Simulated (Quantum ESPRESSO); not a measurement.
# Collinear magnetic orders of Mn2N with Quantum ESPRESSO

Aim: find out which collinear order of Mn2N costs least.

Program: Quantum ESPRESSO 7.5. Level of theory: PBEsol; plane waves with GBRV 1.5 PBEsol potentials, no spin-orbit coupling. Results are calculated unless marked as measured.

## Step 1: Set-up

It takes space group Pbcn (No. 60, orthorhombic). Conventional cell: a = 4.391 Å, b = 5.623 Å, c = 4.872 Å, α = 90.00°, β = 90.00°, γ = 90.00°. Nearest to Mn lie 3 N at 1.95 to 1.98 Å. Nearest to N lie 6 Mn at 1.95 to 1.98 Å. Farther neighbours and most contacts between anions are not listed.

The cell comes from Materials Project 2023-11-01, a database of computed structures, and need not be the stable phase.

## Step 2: Run 1 (ferro ++++++++)

The signs are those of the starting moments on the seeded atoms, the atoms that are given a moment.

The input, pw.in:

```
&CONTROL
  calculation = 'scf'
  prefix = 'pwscf'
  outdir = './tmp'
  pseudo_dir = './pseudo'
  disk_io = 'nowf'
/
&SYSTEM
  ibrav = 0
  celldm(1) = 8
  nat = 12
  ntyp = 2
  ecutwfc = 40
  ecutrho = 280
  nbnd = 105
  occupations = 'smearing'
  smearing = 'fd'
  degauss = 0.00367493
  nspin = 2
  starting_magnetization(1) = 0.3
  starting_magnetization(2) = 0
/
&ELECTRONS
  conv_thr = 2.4d-08
  electron_maxstep = 150
  mixing_beta = 0.3
/
ATOMIC_SPECIES
Mn     54.9380 mn_pbesol_v1.5.uspp.F.UPF
N      14.0070 n_pbesol_v1.2.uspp.F.UPF
CELL_PARAMETERS alat
   1.0371544611463    0.0000000000000    0.0000000000000
   0.0000000000000    1.3282226101311    0.0000000000000
   0.0000000000000    0.0000000000000    1.1509540518066
ATOMIC_POSITIONS crystal
Mn      0.7454643500    0.3765306000    0.0823664100
Mn      0.2454643500    0.1234694000    0.9176335900
Mn      0.7545356500    0.1234694000    0.5823664100
Mn      0.2545356500    0.3765306000    0.4176335900
Mn      0.7454643500    0.6234694000    0.5823664100
Mn      0.2454643500    0.8765306000    0.4176335900
Mn      0.7545356500    0.8765306000    0.0823664100
Mn      0.2545356500    0.6234694000    0.9176335900
N       0.0000000000    0.3721698000    0.7500000000
N       0.5000000000    0.1278302000    0.2500000000
N       0.0000000000    0.6278302000    0.2500000000
N       0.5000000000    0.8721698000    0.7500000000
K_POINTS automatic
4 4 4 0 0 0
```

Started as:

```sh
OMP_NUM_THREADS=1 mpirun -n 4 pw.x -nk 4 -in pw.in > pw.out
```

The log of the run:

```text
Program PWSCF v.7.5 starts

     Message from routine setup:
     using ibrav=0 with symmetry is DISCOURAGED, use correct ibrav instead

     K-points division:     npool     =       4
     Subspace diagonalization in iterative solution of the eigenvalue problem:

     G-vector sticks info
     --------------------
     sticks:   dense  smooth     PW     G-vecs:    dense   smooth      PW
     Sum        1965    1127    333                64209    27743    4529

     Using Slab Decomposition

     bravais-lattice index     =            0
     lattice parameter (alat)  =       8.0000  a.u.
     unit-cell volume          =     811.7873 (a.u.)^3
     number of atoms/cell      =           12
     number of atomic types    =            2
     number of electrons       =       140.00
     number of Kohn-Sham states=          105
     kinetic-energy cutoff     =      40.0000  Ry
     charge density cutoff     =     280.0000  Ry
     scf convergence threshold =      2.4E-08
     mixing beta               =       0.3000
     number of iterations used =            8  plain     mixing
     Exchange-correlation= SLA  PW   PSX  PSC
                           (   1   4  10   8   0   0   0)

     celldm(1)=   8.000000  celldm(2)=   0.000000  celldm(3)=   0.000000
     celldm(4)=   0.000000  celldm(5)=   0.000000  celldm(6)=   0.000000

     crystal axes: (cart. coord. in units of alat)
               a(1) = (   1.037154   0.000000   0.000000 )
               a(2) = (   0.000000   1.328223   0.000000 )
               a(3) = (   0.000000   0.000000   1.150954 )

     reciprocal axes: (cart. coord. in units 2 pi/alat)
               b(1) = (  0.964177  0.000000  0.000000 )
               b(2) = (  0.000000  0.752886  0.000000 )
               b(3) = (  0.000000  0.000000  0.868844 )

     PseudoPot. # 1 for Mn read from file:
     mn_pbesol_v1.5.uspp.F.UPF
     Pseudo is Ultrasoft + core correction, Zval = 15.0
     Generated by new atomic code, or converted to UPF format
     Using radial grid of  859 points,  6 beta functions with:
                l(1) =   0
                l(2) =   0
                l(3) =   1
                l(4) =   1
                l(5) =   2
                l(6) =   2
     Q(r) pseudized with  8 coefficients,  rinner =    0.950   0.950   0.950
                                                       0.950   0.950

     PseudoPot. # 2 for N  read from file:
     n_pbesol_v1.2.uspp.F.UPF
     Pseudo is Ultrasoft + core correction, Zval =  5.0
     Generated by new atomic code, or converted to UPF format
     Using radial grid of  729 points,  4 beta functions with:
                l(1) =   0
                l(2) =   0
                l(3) =   1
                l(4) =   1
     Q(r) pseudized with  8 coefficients,  rinner =    0.900   0.900   0.900

     atomic species   valence    mass     pseudopotential
     Mn               15.00    54.93800     Mn( 1.00)
     N                 5.00    14.00700     N ( 1.00)

     Starting magnetic structure
     atomic species   magnetization
     Mn              0.300
     N               0.000

      8 Sym. Ops., with inversion, found ( 6 have fractional translation)

   Cartesian axes

     site n.     atom                  positions (alat units)
         1        Mn     tau(   1) = (   0.7731617   0.5001165   0.0948000  )
         2        Mn     tau(   2) = (   0.2545844   0.1639948   1.0561541  )
         3        Mn     tau(   3) = (   0.7825700   0.1639948   0.6702770  )
         4        Mn     tau(   4) = (   0.2639928   0.5001165   0.4806771  )
         5        Mn     tau(   5) = (   0.7731617   0.8281062   0.6702770  )
         6        Mn     tau(   6) = (   0.2545844   1.1642278   0.4806771  )
         7        Mn     tau(   7) = (   0.7825700   1.1642278   0.0948000  )
         8        Mn     tau(   8) = (   0.2639928   0.8281062   1.0561541  )
         9        N      tau(   9) = (   0.0000000   0.4943243   0.8632155  )
        10        N      tau(  10) = (   0.5185772   0.1697870   0.2877385  )
        11        N      tau(  11) = (   0.0000000   0.8338983   0.2877385  )
        12        N      tau(  12) = (   0.5185772   1.1584356   0.8632155  )

     number of k points=    27  Fermi-Dirac smearing, width (Ry)=  0.0037
                       cart. coord. in units 2pi/alat
        k(    1) = (   0.0000000   0.0000000   0.0000000), wk =   0.0156250
        k(    2) = (   0.0000000   0.0000000   0.2172111), wk =   0.0312500
        k(    3) = (   0.0000000   0.0000000  -0.4344222), wk =   0.0156250
        k(    4) = (   0.0000000   0.1882215   0.0000000), wk =   0.0312500
        k(    5) = (   0.0000000   0.1882215   0.2172111), wk =   0.0625000
        [... 22 further k-points ...]

     Dense  grid:    64209 G-vectors     FFT dimensions: (  48,  60,  50)

     Smooth grid:    27743 G-vectors     FFT dimensions: (  36,  48,  40)

     Check: negative core charge=   -0.000067
     Generating pointlists ...
     new r_m :   0.1896 (alat units)  1.5164 (a.u.) for type    1
     new r_m :   0.1896 (alat units)  1.5164 (a.u.) for type    2

     Initial potential from superposition of free atoms

     starting charge     135.9993, renormalised to     140.0000
     Starting wfcs are  120 randomized atomic wfcs

     Self-consistent Calculation

     iteration #  1     ecut=    40.00 Ry     beta= 0.30
     Davidson diagonalization with overlap
     ethr =  1.00E-02,  avg # of iterations =  2.7

     total energy              =   -1766.56441670 Ry
     estimated scf accuracy    <      11.66959974 Ry

     total magnetization       =    19.52 Bohr mag/cell
     absolute magnetization    =    20.27 Bohr mag/cell

     iteration #  2     ecut=    40.00 Ry     beta= 0.30
     Davidson diagonalization with overlap
     ethr =  8.34E-03,  avg # of iterations =  2.0

     total energy              =   -1768.89816074 Ry
     estimated scf accuracy    <       1.59042696 Ry

     total magnetization       =    20.25 Bohr mag/cell
     absolute magnetization    =    22.31 Bohr mag/cell

     iteration #  3     ecut=    40.00 Ry     beta= 0.30
     Davidson diagonalization with overlap
     ethr =  1.14E-03,  avg # of iterations =  1.6

     total energy              =   -1769.23213147 Ry
     estimated scf accuracy    <       0.23848619 Ry

     total magnetization       =    20.22 Bohr mag/cell
     absolute magnetization    =    21.86 Bohr mag/cell

     [... further iterations left out ...]

     iteration # 10     ecut=    40.00 Ry     beta= 0.30
     Davidson diagonalization with overlap
     ethr =  1.22E-08,  avg # of iterations =  2.5

     total energy              =   -1769.32206590 Ry
     estimated scf accuracy    <       0.00000812 Ry

     total magnetization       =    16.69 Bohr mag/cell
     absolute magnetization    =    18.06 Bohr mag/cell

     iteration # 11     ecut=    40.00 Ry     beta= 0.30
     Davidson diagonalization with overlap
     ethr =  5.80E-09,  avg # of iterations =  1.5

     total energy              =   -1769.32207025 Ry
     estimated scf accuracy    <       0.00000025 Ry

     total magnetization       =    16.72 Bohr mag/cell
     absolute magnetization    =    18.09 Bohr mag/cell

     iteration # 12     ecut=    40.00 Ry     beta= 0.30
     Davidson diagonalization with overlap
     ethr =  1.75E-10,  avg # of iterations =  2.0

     total energy              =   -1769.32207039 Ry
     estimated scf accuracy    <       0.00000010 Ry

     total magnetization       =    16.72 Bohr mag/cell
     absolute magnetization    =    18.09 Bohr mag/cell

     iteration # 13     ecut=    40.00 Ry     beta= 0.30
     Davidson diagonalization with overlap
     ethr =  7.17E-11,  avg # of iterations =  2.0

     Magnetic moment per site  (integrated on atomic sphere of radius R)
     atom   1 (R=0.190)  charge= 12.0006  magn=  1.9288
     atom   2 (R=0.190)  charge= 12.0006  magn=  1.9288
     atom   3 (R=0.190)  charge= 12.0006  magn=  1.9288
     atom   4 (R=0.190)  charge= 12.0006  magn=  1.9288
     atom   5 (R=0.190)  charge= 12.0006  magn=  1.9288
     atom   6 (R=0.190)  charge= 12.0006  magn=  1.9288
     atom   7 (R=0.190)  charge= 12.0006  magn=  1.9288
     atom   8 (R=0.190)  charge= 12.0006  magn=  1.9288
     atom   9 (R=0.190)  charge=  4.2273  magn= -0.1212
     atom  10 (R=0.190)  charge=  4.2273  magn= -0.1212
     atom  11 (R=0.190)  charge=  4.2273  magn= -0.1212
     atom  12 (R=0.190)  charge=  4.2273  magn= -0.1212

     End of self-consistent calculation

     [... lines left out ...]
     the Fermi energy is    17.0376 ev

!    total energy              =   -1769.32207056 Ry
     estimated scf accuracy    <          4.7E-09 Ry
     smearing contrib. (-TS)   =      -0.00525389 Ry
     internal energy E=F+TS    =   -1769.31681667 Ry

     The total energy is F=E-TS. E is the sum of the following terms:
     one-electron contribution =    -729.12614313 Ry
     hartree contribution      =     444.06534239 Ry
     xc contribution           =    -231.99105832 Ry
     ewald contribution        =   -1252.26495761 Ry

     total magnetization       =    16.72 Bohr mag/cell
     absolute magnetization    =    18.08 Bohr mag/cell

     convergence has been achieved in  13 iterations

=------------------------------------------------------------------------------=
   JOB DONE.
=------------------------------------------------------------------------------=
```

Elapsed: 2.7 min, on 4 MPI ranks of Arm Neoverse V1, shared host; peak memory 0.88 GiB; 11 min of CPU time.

Spin moment in the atom's sphere by atom:

```
atom  spin moment in the atom's sphere (μB)
 Mn1                                   1.93
 Mn2                                   1.93
 Mn3                                   1.93
 Mn4                                   1.93
 Mn5                                   1.93
 Mn6                                   1.93
 Mn7                                   1.93
 Mn8                                   1.93
  N9                                  -0.12
 N10                                  -0.12
 N11                                  -0.12
 N12                                  -0.12
```

This step gave:

- smearing term TS: 0.07148 eV
- magnetization: 16.72 μB
- absolute magnetization: 18.08 μB
- final state: ferromagnetic

## Step 3: Run 2 (antiferro +−+++−−−)

The input, pw.in:

```
&CONTROL
  calculation = 'scf'
  prefix = 'pwscf'
  outdir = './tmp'
  pseudo_dir = './pseudo'
  disk_io = 'nowf'
/
&SYSTEM
  ibrav = 0
  celldm(1) = 8
  nat = 12
  ntyp = 3
  ecutwfc = 40
  ecutrho = 280
  nbnd = 87
  occupations = 'smearing'
  smearing = 'fd'
  degauss = 0.00367493
  nspin = 2
  starting_magnetization(1) = 0.3
  starting_magnetization(2) = -0.3
  starting_magnetization(3) = 0
/
&ELECTRONS
  conv_thr = 2.4d-08
  electron_maxstep = 150
  mixing_beta = 0.3
/
ATOMIC_SPECIES
Mn1    54.9380 mn_pbesol_v1.5.uspp.F.UPF
Mn2    54.9380 mn_pbesol_v1.5.uspp.F.UPF
N      14.0070 n_pbesol_v1.2.uspp.F.UPF
CELL_PARAMETERS alat
   1.0371544611463    0.0000000000000    0.0000000000000
   0.0000000000000    1.3282226101311    0.0000000000000
   0.0000000000000    0.0000000000000    1.1509540518066
ATOMIC_POSITIONS crystal
Mn1     0.7454643500    0.3765306000    0.0823664100
Mn2     0.2454643500    0.1234694000    0.9176335900
Mn1     0.7545356500    0.1234694000    0.5823664100
Mn1     0.2545356500    0.3765306000    0.4176335900
Mn1     0.7454643500    0.6234694000    0.5823664100
Mn2     0.2454643500    0.8765306000    0.4176335900
Mn2     0.7545356500    0.8765306000    0.0823664100
Mn2     0.2545356500    0.6234694000    0.9176335900
N       0.0000000000    0.3721698000    0.7500000000
N       0.5000000000    0.1278302000    0.2500000000
N       0.0000000000    0.6278302000    0.2500000000
N       0.5000000000    0.8721698000    0.7500000000
K_POINTS automatic
4 4 4 0 0 0
```

The log of the run:

```text
[banner, memory and clock lines left out]
Program PWSCF v.7.5 starts

     bravais-lattice index     =            0
     lattice parameter (alat)  =       8.0000  a.u.
     unit-cell volume          =     811.7873 (a.u.)^3
     number of atoms/cell      =           12
     number of atomic types    =            3
     number of electrons       =       140.00
     number of Kohn-Sham states=           87
     kinetic-energy cutoff     =      40.0000  Ry
     charge density cutoff     =     280.0000  Ry
     scf convergence threshold =      2.4E-08
     mixing beta               =       0.3000
     number of iterations used =            8  plain     mixing
     Exchange-correlation= SLA  PW   PSX  PSC
                           (   1   4  10   8   0   0   0)

     celldm(1)=   8.000000  celldm(2)=   0.000000  celldm(3)=   0.000000
     celldm(4)=   0.000000  celldm(5)=   0.000000  celldm(6)=   0.000000

     crystal axes: (cart. coord. in units of alat)
               a(1) = (   1.037154   0.000000   0.000000 )
               a(2) = (   0.000000   1.328223   0.000000 )
               a(3) = (   0.000000   0.000000   1.150954 )

     reciprocal axes: (cart. coord. in units 2 pi/alat)
               b(1) = (  0.964177  0.000000  0.000000 )
               b(2) = (  0.000000  0.752886  0.000000 )
               b(3) = (  0.000000  0.000000  0.868844 )

     PseudoPot. # 1 for Mn read from file:
     mn_pbesol_v1.5.uspp.F.UPF
     Pseudo is Ultrasoft + core correction, Zval = 15.0

     PseudoPot. # 2 for Mn read from file:
     mn_pbesol_v1.5.uspp.F.UPF
     Pseudo is Ultrasoft + core correction, Zval = 15.0

     PseudoPot. # 3 for N  read from file:
     n_pbesol_v1.2.uspp.F.UPF
     Pseudo is Ultrasoft + core correction, Zval =  5.0

     atomic species   valence    mass     pseudopotential
     Mn1              15.00    54.93800     Mn( 1.00)
     Mn2              15.00    54.93800     Mn( 1.00)
     N                 5.00    14.00700     N ( 1.00)

     Starting magnetic structure
     atomic species   magnetization
     Mn1             0.300
     Mn2            -0.300
     N               0.000

     No symmetry found

   Cartesian axes

     site n.     atom                  positions (alat units)
         1        Mn1    tau(   1) = (   0.7731617   0.5001165   0.0948000  )
         2        Mn2    tau(   2) = (   0.2545844   0.1639948   1.0561541  )
         3        Mn1    tau(   3) = (   0.7825700   0.1639948   0.6702770  )
         4        Mn1    tau(   4) = (   0.2639928   0.5001165   0.4806771  )
         5        Mn1    tau(   5) = (   0.7731617   0.8281062   0.6702770  )
         6        Mn2    tau(   6) = (   0.2545844   1.1642278   0.4806771  )
         7        Mn2    tau(   7) = (   0.7825700   1.1642278   0.0948000  )
         8        Mn2    tau(   8) = (   0.2639928   0.8281062   1.0561541  )
         9        N      tau(   9) = (   0.0000000   0.4943243   0.8632155  )
        10        N      tau(  10) = (   0.5185772   0.1697870   0.2877385  )
        11        N      tau(  11) = (   0.0000000   0.8338983   0.2877385  )
        12        N      tau(  12) = (   0.5185772   1.1584356   0.8632155  )

     number of k points=    36  Fermi-Dirac smearing, width (Ry)=  0.0037
                       cart. coord. in units 2pi/alat
        k(    1) = (   0.0000000   0.0000000   0.0000000), wk =   0.0156250
        k(    2) = (   0.0000000   0.0000000   0.2172111), wk =   0.0312500
        k(    3) = (   0.0000000   0.0000000  -0.4344222), wk =   0.0156250
        k(    4) = (   0.0000000   0.1882215   0.0000000), wk =   0.0312500
        k(    5) = (   0.0000000   0.1882215   0.2172111), wk =   0.0312500
        [... 31 further k-points ...]

     Dense  grid:    64209 G-vectors     FFT dimensions: (  45,  60,  50)

     Smooth grid:    27743 G-vectors     FFT dimensions: (  36,  45,  40)

     Check: negative core charge=   -0.000067
     Generating pointlists ...
     new r_m :   0.1896 (alat units)  1.5164 (a.u.) for type    1
     new r_m :   0.1896 (alat units)  1.5164 (a.u.) for type    2
     new r_m :   0.1896 (alat units)  1.5164 (a.u.) for type    3

     Initial potential from superposition of free atoms

     starting charge     135.9993, renormalised to     140.0000
     Starting wfcs are  120 randomized atomic wfcs

     Self-consistent Calculation

     iteration #  1     ecut=    40.00 Ry     beta= 0.30
     Davidson diagonalization with overlap
     ethr =  1.00E-02,  avg # of iterations =  2.0

     total energy              =   -1766.60166998 Ry
     estimated scf accuracy    <      11.48644762 Ry

     total magnetization       =    -0.00 Bohr mag/cell
     absolute magnetization    =    22.03 Bohr mag/cell

     iteration #  2     ecut=    40.00 Ry     beta= 0.30
     Davidson diagonalization with overlap
     ethr =  8.20E-03,  avg # of iterations =  2.1

     total energy              =   -1768.93042828 Ry
     estimated scf accuracy    <       0.85296809 Ry

     total magnetization       =    -0.00 Bohr mag/cell
     absolute magnetization    =    25.21 Bohr mag/cell

     [... further iterations left out ...]

     iteration # 43     ecut=    40.00 Ry     beta= 0.30
     Davidson diagonalization with overlap
     ethr =  5.90E-11,  avg # of iterations =  1.8

     total energy              =   -1769.28086090 Ry
     estimated scf accuracy    <       0.00000021 Ry

     total magnetization       =    -0.00 Bohr mag/cell
     absolute magnetization    =    17.80 Bohr mag/cell

     iteration # 44     ecut=    40.00 Ry     beta= 0.30
     Davidson diagonalization with overlap
     ethr =  5.90E-11,  avg # of iterations =  1.1

     Magnetic moment per site  (integrated on atomic sphere of radius R)
     atom   1 (R=0.190)  charge= 11.9977  magn=  1.7246
     atom   2 (R=0.190)  charge= 12.0017  magn= -1.8825
     atom   3 (R=0.190)  charge= 11.9976  magn=  1.8731
     atom   4 (R=0.190)  charge= 11.9958  magn=  2.0266
     atom   5 (R=0.190)  charge= 12.0000  magn=  1.8821
     atom   6 (R=0.190)  charge= 11.9993  magn= -1.7250
     atom   7 (R=0.190)  charge= 11.9974  magn= -2.0269
     atom   8 (R=0.190)  charge= 11.9959  magn= -1.8728
     atom   9 (R=0.190)  charge=  4.2391  magn= -0.0288
     atom  10 (R=0.190)  charge=  4.2378  magn= -0.0105
     atom  11 (R=0.190)  charge=  4.2394  magn=  0.0105
     atom  12 (R=0.190)  charge=  4.2375  magn=  0.0288

     End of self-consistent calculation

     [... lines left out ...]
     the Fermi energy is    17.1060 ev

!    total energy              =   -1769.28086091 Ry
     estimated scf accuracy    <       0.00000001 Ry
     smearing contrib. (-TS)   =      -0.00765899 Ry
     internal energy E=F+TS    =   -1769.27320192 Ry

     The total energy is F=E-TS. E is the sum of the following terms:
     one-electron contribution =    -729.10065873 Ry
     hartree contribution      =     444.06884575 Ry
     xc contribution           =    -231.97643133 Ry
     ewald contribution        =   -1252.26495761 Ry

     total magnetization       =    -0.00 Bohr mag/cell
     absolute magnetization    =    17.80 Bohr mag/cell

     convergence has been achieved in  44 iterations
```

The job ended after 8.8 min (4 MPI ranks; peak memory 0.94 GiB; 35 min of CPU time).

Spin moment in the atom's sphere by atom:

```
atom  spin moment in the atom's sphere (μB)
 Mn1                                   1.72
 Mn2                                  -1.88
 Mn3                                   1.87
 Mn4                                   2.03
 Mn5                                   1.88
 Mn6                                  -1.73
 Mn7                                  -2.03
 Mn8                                  -1.87
  N9                                  -0.03
 N10                                  -0.01
 N11                                   0.01
 N12                                   0.03
```

Numbers from this step:

```
smearing term TS       : 0.1042 eV
magnetization          : 0 μB
absolute magnetization : 17.80 μB
final state            : antiferromagnetic
```

(Continued in part 2 of 2.)

[Logs and program files are shortened in this print: banners, set-up blocks, solver, clock and traceback lines can be left out without a mark of their own.]

[Logs are printed without paths, hosts, clocks, repeated set-up lines and the standing remarks that a program may print on its own settings, such as how far it seeks lower states.]

[Hosts, paths, dates, database ids (printed as entryN), source tags and the programs' standing remarks are cut or masked in the printed files.]

[Where a cell is said to come from a database of computed structures, the database is the Materials Project.]
